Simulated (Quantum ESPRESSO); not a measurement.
# K K ELNES/XANES of K2Se (Fm-3m) from DFT, part 2 of 3

Aim: the near-edge shape at the K K edge of K2Se (Fm-3m), and what the core hole does to it.

Quantum ESPRESSO 7.5; X-ray absorption near-edge structure, plane-wave PAW PBEsol, one-electron final states by a Lanczos continued fraction.

So far. Step 2 (The field without a hole): The mesh shows a gap of 2.06 eV, so the hole is first treated in a charged cell, without the excited electron. Step 3 (Spectrum without a core hole, K atom 2): Main maxima below 30 eV (height): 1.7 eV (0.53), 5.0 eV (1.63), 11.4 eV (2.29), 12.5 eV (1.63), 14.3 eV (1.40), 22.2 eV (1.65) and 26.5 eV (1.48). A K edge sees empty p states on the absorber.

### 6. The atom with a core hole

Level of this step: all-electron atom with a core hole and its PAW potential, PBEsol, scalar-relativistic (Quantum ESPRESSO).

The frozen core must hold the hole, so the absorber gets a data set of its own.

Input file K.pbesol-spn-kjpaw-1sch.ld1.in:

```
&input
   title='K', zed=19., rel=1, iswitch=3, dft='PBESOL',
   config='1s1 2s2 2p6 3s2 3p6 4s2 4p0 3d-1'
/
&inputp
   file_pseudopw='K.pbesol-spn-kjpaw-1sch.UPF', author='',
   lpaw=.true.,
   pseudotype=3,
   lloc=-1,
   rcloc=1.5,
   which_augfun='PSQ',
   rmatch_augfun_nc=.true.,
   nlcc=.true.,
   new_core_ps=.true.,
   rcore=1.0,
   tm=.true.,
   zval=10,
   lgipaw_reconstruction=.true., use_paw_as_gipaw=.true.
/
6
3S  1  0  2.00  0.00  1.20  1.30  0.0
4S  2  0  2.00  0.00  1.20  1.30  0.0
3P  2  1  6.00  0.00  1.40  1.60  0.0
4P  3  1  0.00  0.00  1.40  1.60  0.0
3D  3  2  0.00  0.05  1.20  1.70  0.0
3D  3  2  0.00  1.00  1.20  1.70  0.0
```

Run with:

```sh
> ld1.x < K.pbesol-spn-kjpaw-1sch.ld1.in > K.pbesol-spn-kjpaw-1sch.ld1.out
```

Log:

```text
     [... banner and references ...]
PAW data will be used for GIPAW calculation
     --------------------------- All-electron run ----------------------------

     K
     scalar relativistic calculation

     atomic number is 19.00
     dft =PBESOL   lsd =0 sic =0 latt =0  beta=0.20 tr2=1.0E-14
     Exchange-correlation= PBESOL
                           (   1   4  10   8   0   0   0)
     mesh =1165 r(mesh) = 100.03909 a.u. xmin = -7.00 dx = 0.01250
     1 Ry =  13.60569312 eV, c = 137.03599908

     n l     nl                  e(Ry)          e(Ha)          e(eV)
     1 0     1S 1( 1.00)      -273.9941      -136.9971     -3727.8797
     2 0     2S 1( 2.00)       -29.4487       -14.7243      -400.6698
     2 1     2P 1( 6.00)       -24.6028       -12.3014      -334.7376
[...]
final scf error:  5.5E-15 reached in  27 iterations

     Etot =    -936.545979 Ry,    -468.272990 Ha,  -12742.357190 eV

     Ekin =     940.839265 Ry,     470.419632 Ha,   12800.770312 eV
     Encl =   -2275.864125 Ry,   -1137.932063 Ha,  -30964.708880 eV
     Eh   =     453.149098 Ry,     226.574549 Ha,    6165.407560 eV
     Exc  =     -54.670216 Ry,     -27.335108 Ha,    -743.826181 eV

     normalization and overlap integrals

     s(1S/1S) =  1.000000  <r> =   0.0799  <r2> =    0.0086  r(max) =   0.0526
     s(1S/2S) = -0.001665
     s(1S/3S) = -0.000582
     s(1S/4S) = -0.000157
     s(2S/2S) =  1.000000  <r> =   0.3725  <r2> =    0.1643  r(max) =   0.3067
[...]
s(2P/2P) =  1.000000  <r> =   0.3293  <r2> =    0.1340  r(max) =   0.2480
     s(2P/3P) = -0.000255
     s(2P/4P) = -0.000054
     s(3S/3S) =  1.000000  <r> =   1.1764  <r2> =    1.5978  r(max) =   1.0056
[...]
Etot =    -936.545979 Ry,    -468.272990 Ha,  -12742.357190 eV

     Ekin =     940.839265 Ry,     470.419632 Ha,   12800.770312 eV
     Encl =   -2275.864125 Ry,   -1137.932063 Ha,  -30964.708880 eV
     Eh   =     453.149098 Ry,     226.574549 Ha,    6165.407560 eV
     Exc  =     -54.670216 Ry,     -27.335108 Ha,    -743.826181 eV

     normalization and overlap integrals

[...]
s(2S/4S) = -0.000086
     s(2P/2P) =  1.000000  <r> =   0.3293  <r2> =    0.1340  r(max) =   0.2480
     s(2P/3P) = -0.000255
     s(2P/4P) = -0.000054
     s(3S/3S) =  1.000000  <r> =   1.1764  <r2> =    1.5978  r(max) =   1.0056
     s(3S/4S) = -0.000047
     s(3P/3P) =  1.000000  <r> =   1.2710  <r2> =    1.9069  r(max) =   1.0440
     s(3P/4P) = -0.000030
     s(4S/4S) =  1.000000  <r> =   4.0624  <r2> =   18.9033  r(max) =   3.4231
     s(4P/4P) =  1.000000  <r> =   5.3188  <r2> =   32.8984  r(max) =   4.3408

     ------------------------ End of All-electron run ------------------------

     ---------------------- Testing the pseudopotential ----------------------

     K
     scalar relativistic calculation

     atomic number is 19.00   valence charge is 10.00
     dft = SLA  PW   PSX  PSC   lsd =0 sic =0 latt =0  beta=0.20 tr2=1.0E-14
     mesh =1165 r(mesh) = 100.03909 xmin = -7.00 dx = 0.01250

     n l     nl             e AE (Ry)        e PS (Ry)    De AE-PS (Ry)
[...]
2 1     3P   1( 6.00)       -2.07606       -2.07604       -0.00002
     3 1     4P   1( 0.00)       -0.10639       -0.10639       -0.00000

     eps = 4.6E-15  iter =  6

     Etot =    -936.545979 Ry,    -468.272990 Ha,  -12742.357190 eV
     Etotps =  -115.894642 Ry,     -57.947321 Ha,   -1576.826936 eV

     Ekin =      88.470619 Ry,      44.235309 Ha,    1203.704089 eV
     Encl =    -206.164384 Ry,    -103.082192 Ha,   -2805.009339 eV
     Ehrt =      56.469409 Ry,      28.234705 Ha,     768.305456 eV
     Ecxc =     -54.670287 Ry,     -27.335143 Ha,    -743.827142 eV
     (Ecc =      -1.309992 Ry,      -0.654996 Ha,     -17.823355 eV)

     ---------------------- End of pseudopotential test ----------------------
```

It took 0.78 s on 1 MPI rank of Arm Neoverse V1, shared host; peak memory 0.12 GiB.

Removing the core electron and adding it to the valence shell costs the free atom 3619.4 eV.

### 7. Cell with FCH, K atom 2

The holes are 5.4 Å apart. The excited electron is left out and a uniform background balances the charge.

Input file scf.in:

```
&control
   calculation='scf', prefix='x', pseudo_dir='../pp', outdir='tmp', tprnfor=.true.
/
&system
   ibrav=0, nat=3, ntyp=3, nbnd=16
   ecutwfc=45, ecutrho=310
   occupations='fixed'
   tot_charge=1
/
&electrons
   conv_thr=3.0e-08, electron_maxstep=120
   mixing_beta=0.5
/
ATOMIC_SPECIES
Se 1.0 Se.pbesol-n-kjpaw.UPF
K0 1.0 K.pbesol-spn-kjpaw-1sch.UPF
K 1.0 K.pbesol-spn-kjpaw.UPF
CELL_PARAMETERS angstrom
  0.00000000 3.83800000 3.83800000
  3.83800000 0.00000000 3.83800000
  3.83800000 3.83800000 0.00000000
ATOMIC_POSITIONS crystal
Se   0.00000000 0.00000000 0.00000000
K0   0.75000000 0.75000000 0.75000000
K    0.25000000 0.25000000 0.25000000
K_POINTS automatic
4 4 4 0 0 0
```

Run with:

```sh
> OMP_NUM_THREADS=1 mpirun --oversubscribe --bind-to none -np 4 pw.x -nk 4 -in scf.in > scf.out
```

Log:

```text
     [... banner and references ...]
[banner, memory and clock lines left out]
using ibrav=0 with symmetry is DISCOURAGED, use correct ibrav instead

     G-vector sticks info

     bravais-lattice index     =            0
     lattice parameter (alat)  =      10.2570  a.u.
     unit-cell volume          =     763.0298 (a.u.)^3
     number of atoms/cell      =            3
     number of atomic types    =            3
     number of electrons       =        24.00
     number of Kohn-Sham states=           16
     kinetic-energy cutoff     =      45.0000  Ry
     charge density cutoff     =     310.0000  Ry
     scf convergence threshold =      3.0E-08
     mixing beta               =       0.5000
     number of iterations used =            8  plain     mixing
     Exchange-correlation= SLA  PW   PSX  PSC
                           (   1   4  10   8   0   0   0)

     celldm(1)=  10.256964  celldm(2)=   0.000000  celldm(3)=   0.000000
     celldm(4)=   0.000000  celldm(5)=   0.000000  celldm(6)=   0.000000

     crystal axes: (cart. coord. in units of alat)
               a(1) = (   0.000000   0.707107   0.707107 )
               a(2) = (   0.707107   0.000000   0.707107 )
               a(3) = (   0.707107   0.707107   0.000000 )

     reciprocal axes: (cart. coord. in units 2 pi/alat)
               b(1) = ( -0.707107  0.707107  0.707107 )
               b(2) = (  0.707107 -0.707107  0.707107 )
               b(3) = (  0.707107  0.707107 -0.707107 )

     PseudoPot. #1 for Se:     Pseudo is Projector augmented-wave + core cor, Zval =  6.0

     ../pp/K.pbesol-spn-kjpaw-1sch.UPF
     Pseudo is Projector augmented-wave + core cor, Zval = 10.0
     Shape of augmentation charge: PSQ
[...]
k = 0.0000 0.0000 0.0000 (  3839 PWs)   bands (ev):

   -36.6305 -25.7917 -19.2966 -19.2966 -19.2966  -9.3869  -9.3869  -9.3869
    -7.6371   2.2050   2.2050   2.2050   4.3254   6.1354   7.4190   7.4196

          k = 0.1768 0.1768-0.1768 (  3879 PWs)   bands (ev):

   -36.6305 -25.7914 -19.2983 -19.2969 -19.2969  -9.4322  -9.3901  -9.3901
[...]
k =-0.3536-0.3536 0.3536 (  3852 PWs)   bands (ev):

[...]
k = 0.3536 0.0000 0.0000 (  3895 PWs)   bands (ev):

[...]
k =-0.1768-0.5303 0.5303 (  3897 PWs)   bands (ev):

[...]
k = 0.0000-0.3536 0.3536 (  3891 PWs)   bands (ev):

[...]
k =-0.7071 0.0000 0.0000 (  3892 PWs)   bands (ev):

[...]
k =-0.7071 0.3536 0.0000 (  3884 PWs)   bands (ev):

   -36.6304 -25.7907 -19.2999 -19.2986 -19.2977  -9.4799  -9.4032  -9.4003
    -7.4484   1.8584   1.9248   2.2886   5.6116   6.2538   6.5038   7.0394

     highest occupied, lowest unoccupied level (ev):     2.3079    4.3254

!    total energy              =    -413.97047890 Ry
     total all-electron energy =     -6996.818557 Ry
     estimated scf accuracy    <          4.8E-10 Ry

     The total energy is the sum of the following terms:
     one-electron contribution =     -66.68901338 Ry
     hartree contribution      =      39.18485368 Ry
     xc contribution           =     -28.93187133 Ry
     ewald contribution        =     -94.71612951 Ry
     one-center paw contrib.   =    -262.81831836 Ry

     convergence has been achieved in   9 iterations

     Forces acting on atoms (cartesian axes, Ry/au):

     atom    1 type  1   force =     0.00000000    0.00000000    0.00000000
     atom    2 type  2   force =     0.00000000    0.00000000    0.00000000
     atom    3 type  3   force =     0.00000000    0.00000000    0.00000000

     Total force =     0.000000     Total SCF correction =     0.000000

     XML data file, charge density, pseudopotentials, collected wavefunctions
```

The job ended after 10 s (4 MPI ranks; peak memory 0.15 GiB).

Energy with the hole: -95196.566 eV, cores included.

### 8. Spectrum with FCH, K atom 2

The Lanczos recursion gives the spectrum without computing empty bands; each polarisation needs a run of its own on the full k mesh. xe0 is set between filled and empty states, and states below it are cut. The file of filecore holds the core orbital, taken from the hole-free data set.

Input file xspectra.in:

```
&input_xspectra
   calculation='xanes_dipole', edge='K'
   prefix='x', outdir='tmp', xiabs=2, xe0=3.3167
   xonly_plot=.false., x_save_file='xanes.sav'
   xniter=3000, xcheck_conv=20, xerror=0.005
   xcoordcrys=.false., xepsilon(1)=1, xepsilon(2)=0, xepsilon(3)=0
/
&plot
   xnepoint=413, xemin=-10, xemax=45, terminator=.true., cut_occ_states=.true.
   xgamma=0.4
/
&pseudos
   filecore='../K.wfc'
/
&cut_occ
   cut_desmooth=0.1, cut_stepl=0.05, cut_stepu=0.05, cut_ierror=1e-5
/
5 5 5 0 0 0
```

Run with:

```sh
> OMP_NUM_THREADS=1 mpirun --oversubscribe --bind-to none -np 4 xspectra.x -nk 4 -in xspectra.in > xspectra.out
```

Log:

```text
     [... banner and references ...]
Reading input_file

     calculation: xanes_dipole

     xepsilon  [cartesian coordinates]:   1.000000   0.000000   0.000000

     xonly_plot: FALSE
        => complete calculation: Lanczos + spectrum plot

     filecore (core-wavefunction file): ../K.wfc

     main plot parameters:
        cut_occ_states: TRUE
        gamma_mode:  constant
        -> using xgamma [eV]:  0.40
        xemin [eV]: -10.00
        xemax [eV]:  45.00
        xnepoint:  413
        xe0 [eV]:   3.316700 (energy zero read in input file)

     WARNING: variable ef_r is obsolete

                      Reading SCF save directory: x.save

     tmp/x.save/

     Exchange-correlation= PBESOL
                           (   1   4  10   8   0   0   0)

     G-vector sticks info

                           Getting the Fermi energy

     From SCF save directory:
        ehomo [eV]:    2.3079 (highest occupied level)
        elumo [eV]:    4.3254 (lowest occupied level)
        ef    [eV]:    2.3079

     -> ef (in eV) will be written in x_save_file

                           Energy zero of the spectrum

     -> ef will NOT be used as energy zero of the spectrum
       (because xe0 read in input file)

     G-vector sticks info

     bravais-lattice index     =            0
     lattice parameter (alat)  =      10.2570  a.u.
     unit-cell volume          =     763.0298 (a.u.)^3
     number of atoms/cell      =            3
     number of atomic types    =            3
     number of electrons       =        24.00
     number of Kohn-Sham states=           16
     kinetic-energy cutoff     =      45.0000  Ry
     charge density cutoff     =     310.0000  Ry
     Exchange-correlation= PBESOL
                           (   1   4  10   8   0   0   0)

     celldm(1)=  10.256964  celldm(2)=   0.000000  celldm(3)=   0.000000
     celldm(4)=   0.000000  celldm(5)=   0.000000  celldm(6)=   0.000000

     crystal axes: (cart. coord. in units of alat)
               a(1) = (   0.000000   0.707107   0.707107 )
               a(2) = (   0.707107   0.000000   0.707107 )
               a(3) = (   0.707107   0.707107   0.000000 )

     reciprocal axes: (cart. coord. in units 2 pi/alat)
               b(1) = ( -0.707107  0.707107  0.707107 )
               b(2) = (  0.707107 -0.707107  0.707107 )
               b(3) = (  0.707107  0.707107 -0.707107 )

     PseudoPot. #1 for Se:     Pseudo is Projector augmented-wave + core cor, Zval =  6.0

     ../pp/K.pbesol-spn-kjpaw-1sch.UPF
     Pseudo is Projector augmented-wave + core cor, Zval = 10.0
     Shape of augmentation charge: PSQ
     Using radial grid of 1165 points,  6 beta functions with:
                l(1) =   0
                l(2) =   0
                l(3) =   1
                l(4) =   1
                l(5) =   2
[...]
Q(r) pseudized with 0 coefficients

     ../pp/K.pbesol-spn-kjpaw.UPF
     Pseudo is Projector augmented-wave + core cor, Zval =  9.0
     Shape of augmentation charge: PSQ
     Using radial grid of 1165 points,  6 beta functions with:
[...]
l(4) =   1
                l(5) =   2
                l(6) =   2
     Q(r) pseudized with 0 coefficients

     atomic species   valence    mass     pseudopotential
     Se                6.00     1.00000     Se( 1.00)
     K0               10.00     1.00000     K ( 1.00)
     K                 9.00     1.00000     K ( 1.00)

     24 Sym. Ops. (no inversion) found

   Cartesian axes

     site n.     atom                  positions (alat units)
         1        Se     tau(   1) = (   0.0000000   0.0000000   0.0000000  )
         2        K0     tau(   2) = (   1.0606602   1.0606602   1.0606602  )
         3        K      tau(   3) = (   0.3535534   0.3535534   0.3535534  )

     number of k points=   125

     Number of k-points >= 100: set verbosity='high' to print them.

     Dense  grid:    70481 G-vectors     FFT dimensions: (  60,  60,  60)

     Smooth grid:    30923 G-vectors     FFT dimensions: (  45,  45,  45)

     The potential is recalculated from file :
     tmp/x.save/charge-density

     Starting wfcs are   20 atomic wfcs
     Checking if some PAW data can be deallocated...

               Reading core wavefunction file for the absorbing atom

     ../K.wfc successfully read

                              Attributing the PAW radii
                     for the absorbing atom [units: Bohr radius]

        PAW proj 1: r_paw(l= 0)= 1.95  (1.5*r_cut)
        PAW proj 2: r_paw(l= 0)= 1.95  (1.5*r_cut)
        PAW proj 3: r_paw(l= 1)= 2.40  (1.5*r_cut)
        PAW proj 4: r_paw(l= 1)= 2.40  (1.5*r_cut)
        PAW proj 5: r_paw(l= 2)= 2.55  (1.5*r_cut)
        PAW proj 6: r_paw(l= 2)= 2.55  (1.5*r_cut)

        NB: The calculation will not necessary use all these r_paw values.
            - For a edge in the electric-dipole approximation,
              only the r_paw(l=1) values are used.
            - For a K edge in the electric-quadrupole approximation,
              only the r_paw(l=2) values are used.

            - For a L2 or L3 edge in the electric-quadrupole approximation,

              all projectors (s, p and d) are used.

                          Starting XANES calculation
                     in the electric dipole approximation

     Method of calculation based on the Lanczos recursion algorithm
        - STEP 1: Construction of a kpoint-dependent Lanczos basis,
          in which the Hamiltonian is tridiagonal (each 'iter'
          corresponds to the calculation of one more Lanczos vector)
        - STEP 2: Calculation of the cross-section as a continued fraction
          averaged over the k-points.

     ... Begin STEP 1 ...

        Radial transition matrix element(s) used in the calculation of the
        initial vector of the Lanczos basis (|tilde{phi}_abs> normalized)
        | For PAW proj. (l=1) #1: radial matrix element =   0.017978267
        | For PAW proj. (l=1) #2: radial matrix element =   0.022283370

NB: the    32 k-point are not all listed below because npool=  4
        |-------------------------------------------------------------
        ! k-point #     1:  ( 0.0000,  0.0000,  0.0000),  0.0160,   1
        |-------------------------------------------------------------
 okvan= T
        |   Norm of the initial Lanczos vector: 0.14435236E-01
        |   Estimated error at iter     20:   1.01472167
        |   Estimated error at iter     40:   0.40175395
        |   Estimated error at iter     60:   0.35850636
        |   Estimated error at iter     80:   0.35558015
        |   Estimated error at iter    100:   0.23619320
[...]
!   => CONVERGED at iter    160 with error=  0.00161185
        |-------------------------------------------------------------
        ! k-point #     2:  ( 0.1414,  0.1414, -0.1414),  0.0160,   1
        |-------------------------------------------------------------
 okvan= T
        |   Norm of the initial Lanczos vector: 0.14442955E-01
[...]
!   => CONVERGED at iter    460 with error=  0.00462169
        |-------------------------------------------------------------
     [... 29 further k-points ...]
        ! k-point #    32:  ( 0.1414,  0.1414,  0.1414),  0.0160,   1
        |-------------------------------------------------------------
 okvan= T
        |   Norm of the initial Lanczos vector: 0.14442955E-01
[...]
|   Estimated error at iter    360:   0.02085185
        |   Estimated error at iter    380:   0.00874278
        |   Estimated error at iter    400:   0.01073316
        !   => CONVERGED at iter    420 with error=  0.00473980

     Results of STEP 1 successfully written in x_save_file
     x_save_file name:
     ->  xanes.sav
     x_save_file version:  2

     ... End STEP 1 ...

     ... Begin STEP 2 ...

     The spectrum is calculated using the following parameters:
        xe0 [eV]:    3.3167
        the occupied states are elimintate from the spectrum
        xemin [eV]: -10.00
        xemax [eV]:  45.00
        xnepoint:  413
        constant broadening parameter [eV]:    0.400
        Core level energy [eV]:  -3608.
         (from electron binding energy of neutral atoms in X-ray data booklet)

     Cross-section successfully written in xanes.dat

     ... End STEP 2 ...

                                END JOB XSpectra
```

Elapsed: 46 s, on 4 MPI ranks; peak memory 0.13 GiB.

The K K spectrum, K atom 2, full core hole (charged cell) (energy from the lowest empty level; intensity scaled to a mean of 1 over the first 20 eV; the points at xe0, where the cut of filled states can leave a spike, are interpolated):

| E (eV) | intensity |
| --- | --- |
| -2.00 | 0.04 |
| -1.25 | 0.05 |
| -0.50 | 0.06 |
| 0.25 | 0.10 |
| 1.00 | 0.25 |
| 1.75 | 0.47 |
| 2.50 | 0.57 |
| 3.25 | 0.71 |
| 4.00 | 1.44 |
| 4.75 | 2.07 |
| 5.50 | 1.30 |
| 6.25 | 0.60 |
| 7.00 | 0.68 |
| 7.75 | 0.66 |
| 8.50 | 0.66 |
| 9.25 | 1.08 |
| 10.00 | 2.09 |
| 10.75 | 2.19 |
| 11.50 | 1.30 |
| 12.25 | 1.14 |
| 13.00 | 0.93 |
| 13.75 | 1.04 |
| 14.50 | 0.92 |
| 15.25 | 0.85 |
| 16.00 | 0.81 |
| 16.75 | 0.89 |
| 17.50 | 1.10 |
| 18.25 | 1.01 |
| 19.00 | 1.01 |
| 19.75 | 1.08 |
| 20.50 | 1.21 |
| 21.25 | 1.47 |
| 22.00 | 1.18 |
| 22.75 | 0.89 |
| 23.50 | 1.02 |
| 24.25 | 0.88 |
| 25.00 | 1.05 |
| 25.75 | 1.27 |
| 26.50 | 1.26 |
| 27.25 | 1.02 |
| 28.00 | 1.03 |
| 28.75 | 1.03 |
| 29.50 | 1.08 |
| 30.25 | 0.94 |
| 31.00 | 1.02 |
| 31.75 | 0.81 |

Main maxima below 30 eV (height): 4.6 eV (2.12), 10.4 eV (2.24), 17.3 eV (1.19), 21.6 eV (1.53), 26.4 eV (1.28) and 27.6 eV (1.12). 

The hole costs E(hole) − E(ground) = 3613.80 eV, and the lowest empty level of the hole cell lies at 4.33 eV, which puts the zero at 3618.13 eV. One term is added: -19.86 eV, since the hole is spin-paired here and a spin-polarised one costs that much less in the free atom (computed apart). The photon energy is then 3598.27 eV. The tabulated edge of the element is 3608.4 eV. The functional and the charged cell's background leave an error in such absolute values: in the free atom PBEsol prices this hole 5.3 eV below PBE (computed apart), and PBE is itself good to a few eV.

(Continued in part 3 of 3.)

[Banner, clock and machine lines of the logs are left out without a mark of their own.]

[Logs are printed without paths, hosts, clocks, repeated set-up lines and the standing remarks that a program may print on its own settings, such as how far it seeks lower states.]

[Hosts, paths, dates, database ids (printed as entryN), source tags and the programs' standing remarks are cut or masked in the printed files.]

[Lists of maxima count a maximum above −3 eV only where it reaches 4 % of the highest in the window and stands out from its surroundings by 2 % of it (1.5 % where it reaches 55 %); shoulders and weaker maxima are passed over, and of the rest the first, up to two pre-edge ones and the few strongest are named.]
